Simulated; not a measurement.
**Bands by layer and vacuum level of the (111) face of CsCl-type MgRh (slab Mg6Rh5)**

How far below the vacuum do the levels of the (111) face of CsCl-type MgRh (slab Mg6Rh5) lie, and where along the normal do they sit?

Calculated with an electronic-structure code; DFT, PBEsol, plane-wave PAW, default files, scalar-relativistic, in the first sound run; inputs show where later runs differ.

Most raw output is cut from this account.

### 1. Set-up

It takes space group Pm-3m (No. 221, cubic). The conventional cell has a = 3.099 Å, b = 3.099 Å, c = 3.099 Å, α = 90.00°, β = 90.00°, γ = 90.00°. Nearest to Rh lie 8 Mg at 2.68 Å. Nearest to Mg lie 8 Rh at 2.68 Å. Farther neighbours are not listed.

### 2. The crystal that the slab is cut from

The crystal itself, as given and without relaxation, is the reference for what the surface changes.

input.yaml reads:

```yaml
crystal:
  lattice:
    - [3.0992, 0.0, 0.0]
    - [0.0, 3.0992, 0.0]
    - [0.0, 0.0, 3.0992]
  atoms:
    - { symbol: Rh, position: [0.5, 0.5, 0.5] }
    - { symbol: Mg, position: [0.0, 0.0, 0.0] }
kpoints:
  mp_grid: { grid: [8, 8, 8] }
scf:
  occupations: { method: fermi_dirac, width: 0.05 }
  n_extra_bands: 4
hamiltonian:
  xc: pbesol
  pseudopotentials: { kind: paw }
output:
  forces: true
  stress: true
```

Started as:

```console
> dft run input.yaml --threads 4 --pin off --max-ram 14336MiB --backend cpu --events-out ev --progress --plain --runs-dir out
```

Wall time 1 s (4 threads of Arm Neoverse V1, shared host); peak memory 0.29 GiB.

This step gave:

| Quantity | Value |
| --- | --- |
| free energy | -8251.5473 eV |
| energy at zero smearing | -8251.5385 eV |
| smearing term TS | 0.01768 eV |
| Fermi energy | 13.70 eV |
| symmetry operations | 48 |
| pressure | -1.783 GPa |

At -1.8 GPa the cell is away from the equilibrium volume of this level: left free, it would shrink.

### 3. Relaxation

System of this step: Mg6Rh5. The cell holds 11 atoms: 6 Mg and 5 Rh. Cell: a = 4.383 Å, b = 4.383 Å, c = 22.947 Å, α = 90.0°, β = 90.0°, γ = 60.0°. It derives from MgRh. How the cell was made: not stoichiometric; both faces alike. Regions: L1, 1 atom (1 Mg); L2, 1 atom (1 Rh); L3, 1 atom (1 Mg); mid, 3 atoms (2 Mg and 1 Rh); rest, 5 atoms (3 Rh and 2 Mg). Vacuum lies along c.

The cut or typed positions aren't at rest, and spectra shift with geometry, so the relaxation comes first. 5 atoms are held to stand for the bulk.

input.yaml reads:

```yaml
crystal:
  lattice:
    - [4.3829306725, 0.0, 0.0]
    - [2.1914653363, 3.7957293054, 0.0]
    - [0.0, 0.0, 22.9466197714]
  atoms:
    - { symbol: Mg, position: [0.0, 0.0, 0.694944176] }
    - { symbol: Rh, position: [0.333333333, 0.333333333, 0.655955341] }
    - { symbol: Mg, position: [0.666666667, 0.666666667, 0.616966506] }
    - { symbol: Rh, position: [0.0, 0.0, 0.57797767] }
    - { symbol: Mg, position: [0.333333333, 0.333333333, 0.538988835] }
    - { symbol: Rh, position: [0.666666667, 0.666666667, 0.5] }
    - { symbol: Mg, position: [0.0, 0.0, 0.461011165] }
    - { symbol: Rh, position: [0.333333333, 0.333333333, 0.42202233] }
    - { symbol: Mg, position: [0.666666667, 0.666666667, 0.383033494] }
    - { symbol: Rh, position: [0.0, 0.0, 0.344044659] }
    - { symbol: Mg, position: [0.333333333, 0.333333333, 0.305055824] }
kpoints:
  mp_grid: { grid: [12, 12, 1] }
scf:
  occupations: { method: fermi_dirac, width: 0.05 }
  n_extra_bands: 10
hamiltonian:
  xc: pbesol
  pseudopotentials: { kind: paw }
output:
  forces: true
  write_potential: true
  volumetric_format: []
relax:
  f_tol: 0.03
  max_steps: 45
  constraints: [{ sites: [3, 4, 5, 6, 7] }]
```

Run time: 29 s. Hardware: 4 threads; peak memory 1.2 GiB; 1.9 min of CPU time.

Relaxation path:

| step | energy less that of the first step (eV) | largest force component (eV/Å) |
| --- | --- | --- |
| 1 | 0.0000 | 0.4443 |
| 2 | -0.0476 | 0.0451 |
| 3 | -0.0485 | 0.0032 |

The run keeps the 12 symmetry operations that it works with, so distortions that break them were not tested.

The atoms that moved most (Å):

| atom | dx | dy | dz | length |
| --- | --- | --- | --- | --- |
| Rh10 | 0.000 | 0.000 | 0.093 | 0.093 |
| Rh2 | 0.000 | 0.000 | -0.093 | 0.093 |
| Mg11 | 0.000 | 0.000 | 0.053 | 0.053 |
| Mg1 | 0.000 | 0.000 | -0.053 | 0.053 |
| Mg3 | 0.000 | 0.000 | -0.015 | 0.015 |
| Mg9 | 0.000 | 0.000 | 0.015 | 0.015 |

Numbers from this step:

```yaml
free_energy: -43167.4614 eV
energy_at_zero_smearing: -43167.4397 eV
smearing_term_ts: 0.04330 eV
fermi_energy: 3.783 eV
symmetry_operations: 12
work_function_upper_face: 3.624 eV
work_function_lower_face: 3.624 eV
```

The relaxation ends 4.4 meV an atom lower, with a largest force component of 0.0032 eV/Å on the free atoms.

### 4. Layer-resolved bands, DOS and potential

The main run: bands along the zone's path, each state's share in the top and middle regions, the DOS and the planar potential.

input.yaml reads:

```yaml
crystal:
  lattice:
    - [4.3829306725, 0.0, 0.0]
    - [2.1914653363, 3.7957293054, 0.0]
    - [0.0, 0.0, 22.9466197714]
  atoms:
    - { symbol: Mg, position: [0.0, 0.0, 0.6926176114] }
    - { symbol: Rh, position: [0.3333333333, 0.3333333333, 0.6519022021] }
    - { symbol: Mg, position: [0.6666666667, 0.6666666667, 0.6163157244] }
    - { symbol: Rh, position: [0.0, 0.0, 0.57797767] }
    - { symbol: Mg, position: [0.3333333333, 0.3333333333, 0.538988835] }
    - { symbol: Rh, position: [0.6666666667, 0.6666666667, 0.5] }
    - { symbol: Mg, position: [0.0, 0.0, 0.461011165] }
    - { symbol: Rh, position: [0.3333333333, 0.3333333333, 0.42202233] }
    - { symbol: Mg, position: [0.6666666667, 0.6666666667, 0.3836842756] }
    - { symbol: Rh, position: [0.0, 0.0, 0.3480977979] }
    - { symbol: Mg, position: [0.3333333333, 0.3333333333, 0.3073823886] }
kpoints:
  mp_grid: { grid: [12, 12, 1] }
scf:
  occupations: { method: fermi_dirac, width: 0.05 }
  n_extra_bands: 12
hamiltonian:
  xc: pbesol
  pseudopotentials: { kind: paw }
output:
  forces: true
  write_potential: true
  volumetric_format: []
  dos:
    projected: true
    de: 0.05
    e_range: [-30, 12]
    method: { smearing: { sigma: 0.15, scheme: gaussian } }
  eigenstates:
    kpoints:
      - [-0.33333333, 0.33333333, 0.0]
      - [-0.375, 0.3125, 0.0]
      - [-0.41666667, 0.29166667, 0.0]
      - [-0.45833333, 0.27083333, 0.0]
      - [0.5, 0.25, 0.0]
      - [0.45833333, 0.22916667, 0.0]
      # [... 30 more points ...]
      - [-0.375, 0.25, 0.0]
      - [-0.35416667, 0.29166667, 0.0]
    e_range: [-8.0, 4.0]
    unfold:
      supercell_matrix: [[1, 0, 0], [0, 1, 0], [0, 0, 1]]
      layers:
        axis: 3
        edges: [0.133065, 0.402853, 0.404528, 0.595472, 0.597146, 0.866935]
```

Elapsed: 31 s, on 4 threads; peak memory 1.4 GiB; 2 min of CPU time.

Numbers from this step:

```yaml
zero_of_energy: Fermi level
share_of_occupied_states_in_no_projected_shell: 0.0295 of the occupied states in the window
dos_at_the_fermi_level: 5.455 states/eV/cell
work_function_upper_face: 3.623 eV
work_function_lower_face: 3.623 eV
```

A(k,E), total over k along the path and E. Zero: Fermi level.

Ten even steps from '0' (0.0 eV⁻¹) to '9' (13.4 eV⁻¹), each cell a mean:
```
322122111211111221122000001123
222111122000000012210222211222
121212111111111111111111122211
000110110000000000111100000000
211013211000000001211222222222
012221000112222210011111111110
321211222222222221223221111223
456556556778887777533455555554
988776776555445556788877789999
766665443334444344545578766667
444555322233223221235655545544
454556888655555678876655555554
444322234655555654322221222344
233343222222222222223221223432
321100110000000001111132223233
001010000111111110001112221000
000100100000000000010100000000
000001001100000011001000000000
000000110011111000100000000000
000000000110000110000000000000
000000000000000000000000000000
000000000000000000000000000000
```
Columns: k along the path (Å⁻¹) from 0 to 2.26; rows upwards: E (eV) from -7.7 to 3.28.

A(k,E), top over k along the path and E. Zero: Fermi level.

Ten even steps from '0' (0.00 eV⁻¹) to '9' (3.30 eV⁻¹), each cell a mean:
```
544233112311111221232100002235
223211233000000013211344322223
121222221111111111111111122221
000111210000000000112100000000
321124321000000001221233333323
023331000122222210012222222110
532212222222221211234321122235
455455445667776667533455554453
999877898766556667898877789999
766777655556666556666689876667
555555432333333322245666656555
554445678766666678765544445555
444432223333333333222222233334
232332211111111111122222223432
211100110000000001111122222122
000010000111111110001111110000
000001100000000000110000000000
000000011100000111000000000000
000000000011111000000000000000
000000000000000000000000000000
000000000000000000000000000000
000000000000000000000000000000
```
Columns: k along the path (Å⁻¹) from 0 to 2.26; rows upwards: E (eV) from -7.7 to 3.28.

A(k,E), middle over k along the path and E. Zero: Fermi level.

Values in eV⁻¹, 12 rows by 16 columns, each cell a mean:
```
1.4 1.0 0.9 0.8 1.0 0.4 0.1 0.1 0.7 1.1 0.7 0.6 0.6 0.3 0.6 1.3
0.8 0.9 0.9 1.0 0.7 0.3 0.4 0.3 0.4 0.7 1.0 0.7 0.6 0.8 1.0 0.8
0.8 0.7 0.8 0.8 0.3 0.3 0.1 0.2 0.3 0.6 0.7 0.9 1.1 1.0 0.7 0.8
1.1 1.1 1.0 1.3 1.7 2.1 2.3 2.2 1.8 1.5 2.0 1.8 1.5 1.3 1.2 1.1
5.2 5.2 5.0 4.6 4.4 4.4 4.6 4.5 4.3 4.4 4.2 4.6 4.5 4.9 5.2 5.1
3.7 3.5 3.2 2.3 1.5 1.4 1.2 1.3 1.4 1.7 2.4 3.3 4.0 3.4 3.4 3.8
3.0 3.0 3.3 4.2 4.7 4.6 4.4 4.4 4.7 4.6 3.9 3.2 3.1 3.3 3.1 3.0
3.1 2.2 2.0 1.7 1.4 1.5 1.6 1.6 1.5 1.6 1.8 1.7 1.5 1.5 2.0 3.1
0.4 0.9 0.4 0.2 0.4 0.4 0.4 0.4 0.4 0.3 0.4 0.9 1.4 1.4 1.0 0.3
0.0 0.1 0.7 0.6 0.3 0.3 0.2 0.2 0.3 0.4 0.7 0.4 0.0 0.0 0.0 0.0
0.0 0.0 0.0 0.3 0.7 0.7 0.7 0.7 0.7 0.6 0.1 0.0 0.0 0.0 0.0 0.0
0.0 0.0 0.0 0.0 0.0 0.1 0.2 0.1 0.0 0.0 0.0 0.0 0.0 0.0 0.0 0.0
```
Columns: k along the path (Å⁻¹) from 0 to 2.26; rows upwards: E (eV) from -7.7 to 3.28.

Peaks of A(k,E) at the labelled points: for each region the eleven nearest the zero at most, each over 6 % of that point's highest, and the highest may be left out; weight and spread sum the levels within three half widths or 0.3 eV, so near peaks share levels. Peaks of the spectral function, the first 40 of 99 rows:

| point | weight on | E (eV) | A (1/eV) | weight near the peak | rms spread of levels (eV) |
| --- | --- | --- | --- | --- | --- |
| K | total | -2.04 | 8.068 | 2 | 0.061 |
| K | total | -1.92 | 8.253 | 4 | 0.164 |
| K | total | -1.66 | 14.26 | 7 | 0.173 |
| K | total | -1.44 | 21.77 | 6 | 0.108 |
| K | total | -0.88 | 21.36 | 9 | 0.084 |
| K | total | -0.78 | 25.38 | 9 | 0.084 |
| K | total | -0.72 | 26.79 | 9 | 0.084 |
| K | total | -0.06 | 17.2 | 3 | 0.019 |
| K | total | 0.96 | 12.87 | 2 | 0 |
| K | total | 2.18 | 6.689 | 1 | 0 |
| K | total | 2.5 | 12.93 | 2 | 0 |
| K | top | -2.54 | 4.572 | 1.134 | 0.077 |
| K | top | -2.04 | 2.647 | 0.751 | 0.06 |
| K | top | -1.92 | 3.218 | 1.105 | 0.152 |
| K | top | -1.66 | 2.739 | 1.791 | 0.198 |
| K | top | -1.44 | 5.334 | 1.362 | 0.1 |
| K | top | -0.88 | 5.472 | 2.167 | 0.084 |
| K | top | -0.78 | 6.141 | 2.167 | 0.084 |
| K | top | -0.06 | 5.949 | 1.011 | 0.018 |
| K | top | 0.96 | 4.014 | 0.624 | 0 |
| K | top | 2.18 | 1.946 | 0.292 | 0 |
| K | top | 2.5 | 3.373 | 0.519 | 0 |
| K | middle | -2.54 | 4.903 | 1.689 | 0.076 |
| K | middle | -2.04 | 2.672 | 0.479 | 0.055 |
| K | middle | -1.92 | 1.769 | 1.757 | 0.155 |
| K | middle | -1.66 | 8.671 | 3.373 | 0.136 |
| K | middle | -1.44 | 10.96 | 3.234 | 0.114 |
| K | middle | -0.88 | 10.25 | 4.597 | 0.083 |
| K | middle | -0.72 | 14.59 | 4.597 | 0.083 |
| K | middle | -0.08 | 5.427 | 0.96 | 0.02 |
| K | middle | 0.96 | 4.733 | 0.734 | 0 |
| K | middle | 2.18 | 2.723 | 0.405 | 0 |
| K | middle | 2.5 | 6.065 | 0.945 | 0 |
| Γ | total | -2.58 | 14.71 | 6 | 0.169 |
| Γ | total | -2.44 | 14.52 | 4 | 0.072 |
| Γ | total | -2.02 | 13.27 | 2 | 0 |
| Γ | total | -1.44 | 11.31 | 4 | 0.129 |
| Γ | total | -1.2 | 13.55 | 4 | 0.129 |
| Γ | total | -0.78 | 13.85 | 5 | 0.137 |
| Γ | total | -0.62 | 10.28 | 8 | 0.155 |

The DOS has structure finer than the step of the table below, so its rows give means over 0.5 eV, whole bins alone (the curve runs from -8.62 to 4.67 eV). Peaks (eV: height): total -3.52: 9.66, -2.52: 20.2, -0.72: 22.7, 2.08: 6.29; Rh 4d -2.52: 17.3, -0.82: 20.6; Mg 3s -3.52: 2.43, -2.73: 1.59, 0.28: 1.10, 2.08: 1.11; Rh 5s -4.22: 1.49, -2.62: 1.44, 0.88: 1.47, 2.08: 1.59; Mg 3p* 1.18: 1.17, 3.48: 2.25.

* holds the states left over by the projection beside any projected weight of its own, shared among the starred shells. The DOS by E, zero at the Fermi level; means over each step; values in states/eV/cell:

| E (eV) | total | Rh 4d | Mg 3s | Rh 5s | Mg 3p* | Rh 5p* |
| --- | --- | --- | --- | --- | --- | --- |
| -7.5 | 0 | 0 | 0 | 0 | 0 | 0 |
| -7.0 | 0.0828 | 1.1e-4 | 0.0383 | 0.0440 | 1.2e-4 | 2.7e-4 |
| -6.5 | 0.589 | 0.00218 | 0.271 | 0.312 | 9.9e-4 | 0.00302 |
| -6.0 | 0.911 | 0.0136 | 0.415 | 0.472 | 0.00228 | 0.00764 |
| -5.5 | 1.42 | 0.0482 | 0.636 | 0.719 | 0.00467 | 0.0146 |
| -5.0 | 1.54 | 0.112 | 0.647 | 0.755 | 0.00612 | 0.0180 |
| -4.5 | 2.42 | 0.361 | 0.936 | 1.08 | 0.0127 | 0.0291 |
| -4.0 | 3.99 | 1.41 | 1.27 | 1.25 | 0.0241 | 0.0413 |
| -3.5 | 7.94 | 4.85 | 1.93 | 1.02 | 0.0636 | 0.0760 |
| -3.0 | 8.64 | 6.40 | 1.31 | 0.684 | 0.122 | 0.119 |
| -2.5 | 18.2 | 15.4 | 1.13 | 1.06 | 0.303 | 0.277 |
| -2.0 | 11.7 | 10.4 | 0.400 | 0.281 | 0.312 | 0.268 |
| -1.5 | 14.6 | 13.2 | 0.567 | 0.328 | 0.287 | 0.246 |
| -1.0 | 21.3 | 19.4 | 0.815 | 0.594 | 0.284 | 0.247 |
| -0.5 | 17.2 | 15.0 | 0.882 | 0.711 | 0.308 | 0.270 |
| 0.0 | 6.36 | 4.43 | 0.978 | 0.472 | 0.259 | 0.225 |
| 0.5 | 3.99 | 1.70 | 0.819 | 0.807 | 0.358 | 0.304 |
| 1.0 | 4.82 | 1.06 | 0.838 | 1.11 | 0.985 | 0.825 |
| 1.5 | 2.58 | 0.481 | 0.361 | 0.441 | 0.708 | 0.592 |
| 2.0 | 4.46 | 1.13 | 0.734 | 1.04 | 0.848 | 0.708 |
| 2.5 | 5.05 | 0.919 | 0.808 | 0.862 | 1.34 | 1.12 |
| 3.0 | 4.61 | 0.536 | 0.831 | 0.636 | 1.42 | 1.19 |
| 3.5 | 4.98 | 0.392 | 0.587 | 0.473 | 1.92 | 1.60 |
| 4.0 | 3.31 | 0.199 | 0.252 | 0.256 | 1.42 | 1.18 |

This run's widths, added to any smearing of the DOS itself: Gaussian 0.6 eV, Lorentzian 0.1 eV plus 0.05 an eV of depth. Intensity against binding energy, zero at the Fermi level; values in % of the maximum within 13 eV:

| binding energy (eV) | 21.2 eV | 150 eV | 1486.7 eV | 5414.7 eV | 8047.8 eV |
| --- | --- | --- | --- | --- | --- |
| -1.0 | 1.39 | 1.42 | 1.41 | 1.45 | 1.50 |
| -0.5 | 3.65 | 3.76 | 3.72 | 3.87 | 4.00 |
| 0.0 | 24.2 | 24.8 | 24.7 | 25.7 | 26.6 |
| 0.5 | 77.6 | 77.7 | 78.2 | 79.1 | 80.0 |
| 1.0 | 99.2 | 99.3 | 99.2 | 99.0 | 98.9 |
| 1.5 | 76.3 | 76.6 | 76.0 | 75.7 | 75.4 |
| 2.0 | 64.1 | 64.3 | 64.2 | 64.5 | 64.9 |
| 2.5 | 68.3 | 68.9 | 69.5 | 71.9 | 74.1 |
| 3.0 | 42.2 | 44.2 | 43.6 | 47.0 | 50.1 |
| 3.5 | 25.1 | 28.2 | 26.7 | 31.4 | 35.7 |
| 4.0 | 12.1 | 15.4 | 13.7 | 19.2 | 24.5 |
| 4.5 | 4.56 | 7.39 | 5.89 | 10.8 | 15.6 |
| 5.0 | 2.17 | 4.38 | 3.20 | 7.09 | 10.9 |
| 5.5 | 1.27 | 3.11 | 2.12 | 5.35 | 8.49 |
| 6.0 | 0.804 | 2.11 | 1.41 | 3.74 | 5.99 |
| 6.5 | 0.539 | 1.33 | 0.914 | 2.34 | 3.73 |
| 7.0 | 0.380 | 0.718 | 0.542 | 1.15 | 1.75 |
| 7.5 | 0.288 | 0.409 | 0.346 | 0.562 | 0.771 |
| 8.0 | 0.233 | 0.297 | 0.264 | 0.378 | 0.488 |
| 8.5 | 0.194 | 0.237 | 0.215 | 0.291 | 0.363 |

Maxima picked by a test of local sharpness, so broad peaks and shoulders can be missing; peaks within 0.45 eV of a curve's cut are left out. Valence peaks, by row:

| photon energy (eV) | binding energy (eV) | height (% of the maximum within 13 eV) | main shell | its share (%) |
| --- | --- | --- | --- | --- |
| 21.2 | 2.4 | 69.82 | Rh 4d | 99.51 |
| 21.2 | 0.95 | 100 | Rh 4d | 99.69 |
| 150 | 2.4 | 70.23 | Rh 4d | 94.94 |
| 150 | 0.95 | 100 | Rh 4d | 96.9 |
| 1487 | 2.4 | 70.8 | Rh 4d | 97.89 |
| 1487 | 0.9 | 100 | Rh 4d | 98.75 |
| 5415 | 2.4 | 72.78 | Rh 4d | 92.04 |
| 5415 | 0.9 | 100 | Rh 4d | 95.29 |
| 8048 | 2.45 | 74.75 | Rh 4d | 86.18 |
| 8048 | 0.9 | 100 | Rh 4d | 92.06 |

From the Fermi level. Table of planar mean, electrostatic potential by z:

z (Å), planar mean, electrostatic potential (eV) and a bar from the least value:
```
      0.0        3.6 ##############################
      0.5        3.6 ##############################
      1.0        3.6 ##############################
      1.5        3.6 ##############################
      2.0        3.6 ##############################
      2.5        3.6 ##############################
      3.0        3.6 ##############################
      3.5        3.6 ##############################
      4.0        3.6 ##############################
      4.5        3.6 ##############################
      5.0        3.4 ##############################
      5.5        3.1 #############################
      6.0        2.2 ###########################
      6.5       -0.5 #####################
      7.0       -5.3 ###########
      7.5       -8.2 ####
      8.0      -10.2 
      8.5       -9.2 ##
      9.0       -8.1 #####
      9.5       -9.6 #
     10.0       -9.0 ###
     10.5       -7.2 #######
     11.0       -8.4 ####
     11.5       -9.7 #
     12.0       -8.1 ####
     12.5       -7.3 ######
     13.0       -9.2 ##
     13.5       -9.5 ##
     14.0       -8.0 #####
     14.5       -9.4 ##
     15.0      -10.1 
     15.5       -7.9 #####
     16.0       -4.9 ###########
     16.5        0.0 ######################
     17.0        2.3 ###########################
     17.5        3.2 #############################
     18.0        3.5 ##############################
     18.5        3.6 ##############################
     19.0        3.6 ##############################
     19.5        3.6 ##############################
     20.0        3.6 ##############################
     20.5        3.6 ##############################
     21.0        3.6 ##############################
     21.5        3.6 ##############################
     22.0        3.6 ##############################
     22.5        3.6 ##############################
```

Shapes are the site's partial DOS without matrix elements, which overweights lines from ligand s bands. The intensity by emission energy less the core level's binding energy, zero at the Fermi level; read off at these points; values in % of the unpolarised maximum:

| emission energy less the core level's binding energy (eV) | Mg L2,3 | Rh L-beta2 |
| --- | --- | --- |
| -8.500 | 0.639 | 4.16 |
| -8.250 | 0.764 | 4.50 |
| -8.000 | 0.942 | 4.89 |
| -7.750 | 1.22 | 5.33 |
| -7.500 | 1.72 | 5.83 |
| -7.250 | 2.88 | 6.41 |
| -7.000 | 5.56 | 7.08 |
| -6.750 | 10.0 | 7.87 |
| -6.500 | 14.8 | 8.79 |
| -6.250 | 19.1 | 9.89 |
| -6.000 | 24.3 | 11.2 |
| -5.750 | 30.2 | 12.8 |
| -5.500 | 34.6 | 14.7 |
| -5.250 | 37.5 | 17.0 |
| -5.000 | 40.4 | 19.9 |
| -4.750 | 46.0 | 23.4 |
| -4.500 | 54.4 | 27.7 |
| -4.250 | 63.8 | 32.8 |
| -4.000 | 76.5 | 38.8 |
| -3.750 | 93.8 | 45.6 |
| -3.500 | 98.7 | 53.1 |
| -3.250 | 86.9 | 61.0 |
| -3.000 | 79.7 | 69.1 |
| -2.750 | 76.5 | 76.8 |
| -2.500 | 64.1 | 83.6 |
| -2.250 | 45.0 | 89.3 |
| -2.000 | 30.6 | 93.8 |
| -1.750 | 27.9 | 97.2 |
| -1.500 | 35.0 | 99.4 |
| -1.325 | 41.1 | 100.0 |
| -1.250 | 43.2 | 99.9 |
| -1.000 | 48.7 | 97.7 |
| -0.750 | 51.9 | 92.3 |
| -0.500 | 53.0 | 84.0 |
| -0.250 | 48.1 | 73.5 |
| 0.000 | 29.7 | 62.2 |
| 0.250 | 8.86 | 51.5 |
| 0.500 | 1.55 | 42.2 |
| 0.750 | 0.644 | 34.5 |
| 1.000 | 0.512 | 28.4 |
| 1.250 | 0.438 | 23.7 |

Shapes are the site's partial DOS without matrix elements, which overweights lines from ligand s bands. Emission peaks, by row:

| line | energy (eV) | height (%) |
| --- | --- | --- |
| Mg L2,3 | -3.55 | 100 |
| Mg L2,3 | -0.55 | 53.1 |
| Rh L-beta2 | -1.3 | 100 |

The spectra weight each projected shell by its atomic cross section (Dirac–Hartree–Slater) and angular factor, for unpolarised light with the analyser at 60° from the beam. Broadening, on top of any smearing of the DOS itself: a Gaussian of 0.6 eV and a Lorentzian of 0.1 eV plus 0.05 times the binding energy (full widths), Fermi edge at 300 K. Each atom is damped by exp[−depth/(λ cos θ)], θ = 45° from the normal, λ from the universal curve. Curves are cut 10 eV under the photon energy, above any shell that the free atom's threshold puts out of reach, or at the lower edge of the window: 8.7 eV at 21.2 eV, 8.7 eV at 150 eV, 8.7 eV at 1486.7 eV, 8.7 eV at 5414.7 eV and 8.7 eV at 8047.8 eV. A star in tables and legends marks shells that hold the states left over by the projection (2.9 % of the filled ones), a stand-in for orbitals that the files don't project on. Dipole terms alone, which is rough above 3 keV; no background, satellites or final-state effects.

Share of each shell in the spectrum's area (%), by photon energy:

| shell | 21.2 eV | 150 eV | 1486.7 eV | 5414.7 eV | 8047.8 eV |
| --- | --- | --- | --- | --- | --- |
| Mg 3s | 0.6 | 5.1 | 1.6 | 3.3 | 4.2 |
| Rh 5s | 0.1 | 2.3 | 1.8 | 9.1 | 15.8 |
| Rh 4d | 99.2 | 92.1 | 96.5 | 87.3 | 79.5 |

Cross sections used, in Mb an electron:

| shell | 21.2 eV | 150 eV | 1486.7 eV | 5414.7 eV | 8047.8 eV |
| --- | --- | --- | --- | --- | --- |
| Mg 3s | 0.12 | 0.016 | 1.8e-4 | 6.3e-6 | 2.0e-6 |
| Rh 5s | 0.015 | 0.0092 | 2.5e-4 | 2.2e-5 | 9.4e-6 |
| Rh 4d | 3.0 | 0.045 | 0.0015 | 2.4e-5 | 5.4e-6 |

(Continued in part 2 of 2.)

[Logs are printed without paths, hosts, clocks, repeated set-up lines and the standing remarks that a program may print on its own settings, such as how far it seeks lower states.]

[Hosts, paths, dates, database ids (printed as entryN), source tags and the programs' standing remarks are cut or masked in the printed files.]

[Maps of the electrostatic potential energy from the program leave out the sawtooth potential of an applied field or a dipole correction, so their vacuum need not be flat; work functions include it.]
